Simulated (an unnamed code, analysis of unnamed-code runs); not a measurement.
# A hop of Cs in Cs2S (Pnma), charge −1, part 2 of 2

How high is the barrier when Cs changes place in Cs2S (Pnma)? The case: V_Cs hop (3.9 Å), charge −1, in a cell of 48 host atoms with 1 Cs taken out.

unnamed code; plane-wave PAW DFT, PBEsol; nudged elastic band between two relaxed defect structures at fixed charge in a uniform background.

So far, barrier forward (eV): step 4 (nudged elastic band, charge −1) 0.368.

**5. Single point at the top of the path, PBEsol**

A single point at the top of the band gives the levels near the gap and the populations there.

This step: plane-wave PAW DFT, PBEsol; single point of a defect supercell on a structure of the PBEsol path.

qm1.top.probe/input.yaml

```yaml
crystal:
  lattice:
    - [-8.50491852, 5.28657313, 10.28257706]
    - [8.50491852, -5.28657313, 10.28257706]
    - [8.50491852, 5.28657313, -10.28257706]
  atoms:
    - { symbol: Cs, position: [0.01137909, 0.40456187, 0.07839772] }
    - { symbol: Cs, position: [0.08075217, 0.88958222, 0.63777478] }
[... 1 atom line left out ...]
    - { symbol: Cs, position: [0.52868639, 0.89755458, 0.09958357] }
[... 1 atom line left out ...]
    - { symbol: Cs, position: [0.47182206, 0.60333651, 0.39919759] }
[... 3 atom lines left out ...]
    - { symbol: Cs, position: [0.4650627, 0.56681915, 0.88081185] }
[... 5 atom lines left out ...]
    - { symbol: Cs, position: [0.53765498, 0.93040496, 0.62429412] }
[... 9 atom lines left out ...]
    - { symbol: Cs, position: [0.15259396, 0.70945933, 0.28764805] }
[... 2 atom lines left out ...]
    - { symbol: Cs, position: [0.49960025, 0.74639722, 0.75212268] }
[... 1 atom line left out ...]
    - { symbol: Cs, position: [0.84508648, 0.79094583, 0.21026519] }
[... 1 atom line left out ...]
    - { symbol: S, position: [0.20464867, 0.92045792, 0.5165214] }
[... 1 atom line left out ...]
    - { symbol: S, position: [0.71013068, 0.96087659, 0.04960677] }
[... 1 atom line left out ...]
    - { symbol: S, position: [0.28833243, 0.53873921, 0.44541475] }
[... 1 atom line left out ...]
    - { symbol: S, position: [0.78971011, 0.57954838, 0.97867341] }
[... 5 atom lines left out ...]
    - { symbol: S, position: [0.19923318, 0.6854688, 0.76288801] }
[... 1 atom line left out ...]
    - { symbol: S, position: [0.68200767, 0.67354041, 0.24927986] }
total_charge: -1
basis:
  ecutwfc: 420
  xc_grid: 2
hamiltonian:
  xc: pbesol
kpoints:
  mp_grid: { grid: [1, 1, 1] }
scf:
  occupations: { method: fixed }
  max_iter: 60
output:
  forces: true
  eigenvalues: true
  eigenstates: { localisation: true }
  populations: true
  write_density: true
  write_potential: true
  volumetric_format: npy
  elf: true
checkpoint:
  write: "../qm1.top.probe.run"
  compress: false
  write_wavefunctions: false
  write_every: 100000
```

Command:

```sh
> dft run input.yaml --threads 4 --pin off --max-ram 7536MiB --backend cpu --events-out ev --progress --plain --runs-dir out
```

Wall time 16 s (4 threads of Arm Neoverse V2, shared host); peak memory 1.8 GiB; 59 s of CPU time.

This step gave:

```yaml
free_energy: -187360.7678 eV
```

States next to the filling edge at the first k-point, on the run's own zero (eigenstates.tsv). The participation number counts the atoms that a state is spread over, of 47; bands count from 0.

```csv
spin,band,energy (eV),occupation,participation,largest share on,share
both,182,4.903,2.00,12.6,S32,0.15
both,183,4.913,2.00,17.9,S32,0.09
both,184,4.921,2.00,16.5,S42,0.12
both,185,4.939,2.00,12.5,S38,0.16
both,186,4.985,2.00,17.1,S42,0.10
both,187,5.040,2.00,4.3,S35,0.35
both,188,7.189,0.00,42.1,Cs29,0.05
both,189,7.720,0.00,41.0,Cs13,0.04
both,190,8.143,0.00,32.4,Cs29,0.06
both,191,8.206,0.00,18.2,Cs29,0.17
both,192,8.251,0.00,35.1,Cs13,0.05
```

Under PBEsol at the zone centre alone, the highest filled state is spread over 4 of 47 atoms, and the lowest empty one, 2.15 eV above it, is spread over 42 of 47 atoms.

Valence electrons by atom (Löwdin), nearest atoms first, with the excess over far atoms of the same element, which can also hold differences between inequivalent host sites (the log counts sites from 0):

```csv
atom,distance from the centre (Å),electrons,excess
Cs29,0.07,8.238,-0.002
S35,3.26,7.264,0.020
S37,3.28,7.264,0.020
Cs16,3.81,8.236,-0.003
Cs10,3.88,8.234,-0.005
S39,4.29,7.239,-0.005
Cs31,4.32,8.241,0.002
S33,4.34,7.240,-0.004
```

Valence density in the ab plane at fractional z = 0.750, through the centre, with atoms of Cs and S within 0.45 Å of it. It is the smooth field of the valence electrons, not physical close to the nuclei.

Ten even steps from '0' (0.0 e/Å³) to '9' (1.1 e/Å³), each cell a mean:
```
00001122100000000000000123321000001111000
00002455310000000000000012211000000000000
00001344210000000000000000000012343210000
00000011000000000001110000000126878731000
00000000000000000147875200000137847841000
00000122211000001487359610000013676420000
00001378873100000388469510000000111100000
00002595496200000135764200000000000000000
00001368874100000000100000000000112110000
00000112211000000000000000000001245431000
00000000000001222100000000000000245421000
00012321000001232100000000100000011110000
00136753100000111000000012221000000000000
00135542100000000000000012221000000000000
00001110001233210000000000100000001111000
00000000013688852000000000000000025776310
00000000014863873100000000000000138999620
00124432112578742000000001233210125897410
01379985200112110000000013788852101222100
01379996200000000000000014863873100000000
00135542100000000000000012578741000000000
00000000000001111000000000122110001222100
00000000000012332100000000000000014665210
00000000000001221000000012110000013554200
```
Columns run along a (14.4 Å), rows up along b (14.4 Å). Atoms in or near the plane, at fractional coordinates: Cs at (0.50, 0.75), S at (0.32, 0.31), S at (0.80, 0.81), S at (0.20, 0.69), S at (0.68, 0.18).

ELF in the ab plane at fractional z = 0.750, through the centre, with atoms of Cs and S within 0.45 Å of it. It is the smooth field of the valence electrons, not physical close to the nuclei.

Values, 13 rows by 16 columns, each cell a mean:
```
0.02 0.33 0.73 0.58 0.06 0.07 0.06 0.02 0.12 0.73 0.79 0.23 0.16 0.27 0.32 0.10
0.03 0.29 0.70 0.57 0.07 0.02 0.03 0.12 0.12 0.18 0.22 0.32 0.77 0.75 0.51 0.07
0.06 0.07 0.28 0.32 0.21 0.03 0.40 0.77 0.74 0.45 0.07 0.64 0.71 0.57 0.66 0.08
0.04 0.40 0.77 0.71 0.71 0.14 0.51 0.65 0.56 0.68 0.04 0.31 0.54 0.55 0.26 0.05
0.06 0.47 0.75 0.67 0.65 0.11 0.10 0.41 0.48 0.16 0.01 0.02 0.29 0.48 0.24 0.05
0.02 0.15 0.32 0.41 0.17 0.52 0.62 0.13 0.02 0.03 0.04 0.04 0.61 0.85 0.58 0.05
0.19 0.76 0.76 0.25 0.08 0.52 0.62 0.17 0.03 0.20 0.36 0.12 0.12 0.28 0.12 0.02
0.11 0.65 0.73 0.23 0.41 0.43 0.24 0.04 0.03 0.32 0.58 0.23 0.03 0.20 0.19 0.04
0.04 0.08 0.09 0.39 0.75 0.58 0.73 0.12 0.05 0.04 0.12 0.10 0.26 0.84 0.81 0.38
0.17 0.72 0.68 0.29 0.75 0.73 0.61 0.07 0.03 0.30 0.73 0.71 0.28 0.74 0.85 0.44
0.32 0.83 0.84 0.46 0.21 0.31 0.11 0.05 0.06 0.60 0.63 0.59 0.59 0.14 0.23 0.06
0.07 0.37 0.51 0.17 0.10 0.41 0.31 0.04 0.04 0.34 0.65 0.71 0.30 0.40 0.50 0.11
0.02 0.03 0.08 0.05 0.14 0.56 0.47 0.08 0.05 0.35 0.36 0.12 0.16 0.80 0.87 0.37
```
Columns run along a (14.4 Å), rows up along b (14.4 Å). Atoms in or near the plane, at fractional coordinates: Cs at (0.50, 0.75), S at (0.32, 0.31), S at (0.80, 0.81), S at (0.20, 0.69), S at (0.68, 0.18).

Electrostatic potential energy in the ab plane at fractional z = 0.750, through the centre, with atoms of Cs and S within 0.45 Å of it. With pseudopotentials it is smooth inside the atoms' cores, unlike the true potential.

Values in eV, 13 rows by 16 columns, each cell a mean:
```
  7   5  -4   1   7   7   8   8   7   1  -1   6   8   6   5   7
  7   5  -2   2   8   9   9   7   6   6   6   9   0  -3   9   8
  6   8   8   9   9   9   4 -11 -12   3   8   9 -12 -18   7   8
  7   9  -5 -10   8   9   2 -17 -18  -1   8  10   8   7   9   7
  8   9  -7 -13   7   8   6   2   2   7   9   8   6   2   5   6
  7   7   8   9   8   3   3   7   8   9   8   7   2  -9   2   7
  6  -3  -5   5   7   3   2   6   8   6   4   6   6   5   7   8
  7  -1  -4   6   9   8   8   8   7   5   3   6   7   6   7   8
  8   7   7   9  -8 -16   6   8   7   7   8   8   6  -9 -13   3
  6  -4  -5   7  -1  -8   7   8   7   9   4   4   7  -8 -14   2
  4 -16 -18   3   9   9   8   7   8   8 -16 -18   8   7   6   7
  8   4   2   6   7   5   5   7   8   9   4   4   8   4   2   7
  8   8   7   7   6   2   3   7   7   5   5   8   6  -5  -9   5
```
Columns run along a (14.4 Å; values clipped at the 3rd and 97th percentile), rows up along b (14.4 Å). Atoms in or near the plane, at fractional coordinates: Cs at (0.50, 0.75), S at (0.32, 0.31), S at (0.80, 0.81), S at (0.20, 0.69), S at (0.68, 0.18).

The distance between the highest filled and the lowest empty level goes from 2.22 eV at the start to 2.15 eV at the top.

**6. Summary of results**

```json
{
 "barrier forward": "0.37 eV",
 "barrier backward": "0.37 eV",
 "end less start": "0.00 eV",
 "hop length": "3.45 Å",
 "band iterations, as the log counts them": "9"
}
```

In words: The top of the band lies 0.37 eV above the start and 0.37 eV above the end, which are alike in energy and neighbours. With an assumed prefactor of 1e13 per second it gives one hop a second along this one path at about 140 K; whether such hops link up through the crystal wasn't checked. The order of the top as a saddle was not checked for all atoms, so a bent path could be lower. No image-charge correction is applied; it largely cancels along a path if the charge stays localised alike. Keep in mind: sampling at the zone centre alone can move energies of charged and open-shell states by tenths of an eV or more in cells of this size; spin–orbit coupling, which can matter with heavy atoms, is left out.

[Logs are printed without paths, hosts, clocks, repeated set-up lines and the standing remarks that a program may print on its own settings, such as how far it seeks lower states.]

[Hosts, paths, dates, database ids (printed as entryN), source tags and the programs' standing remarks are cut or masked in the printed files.]
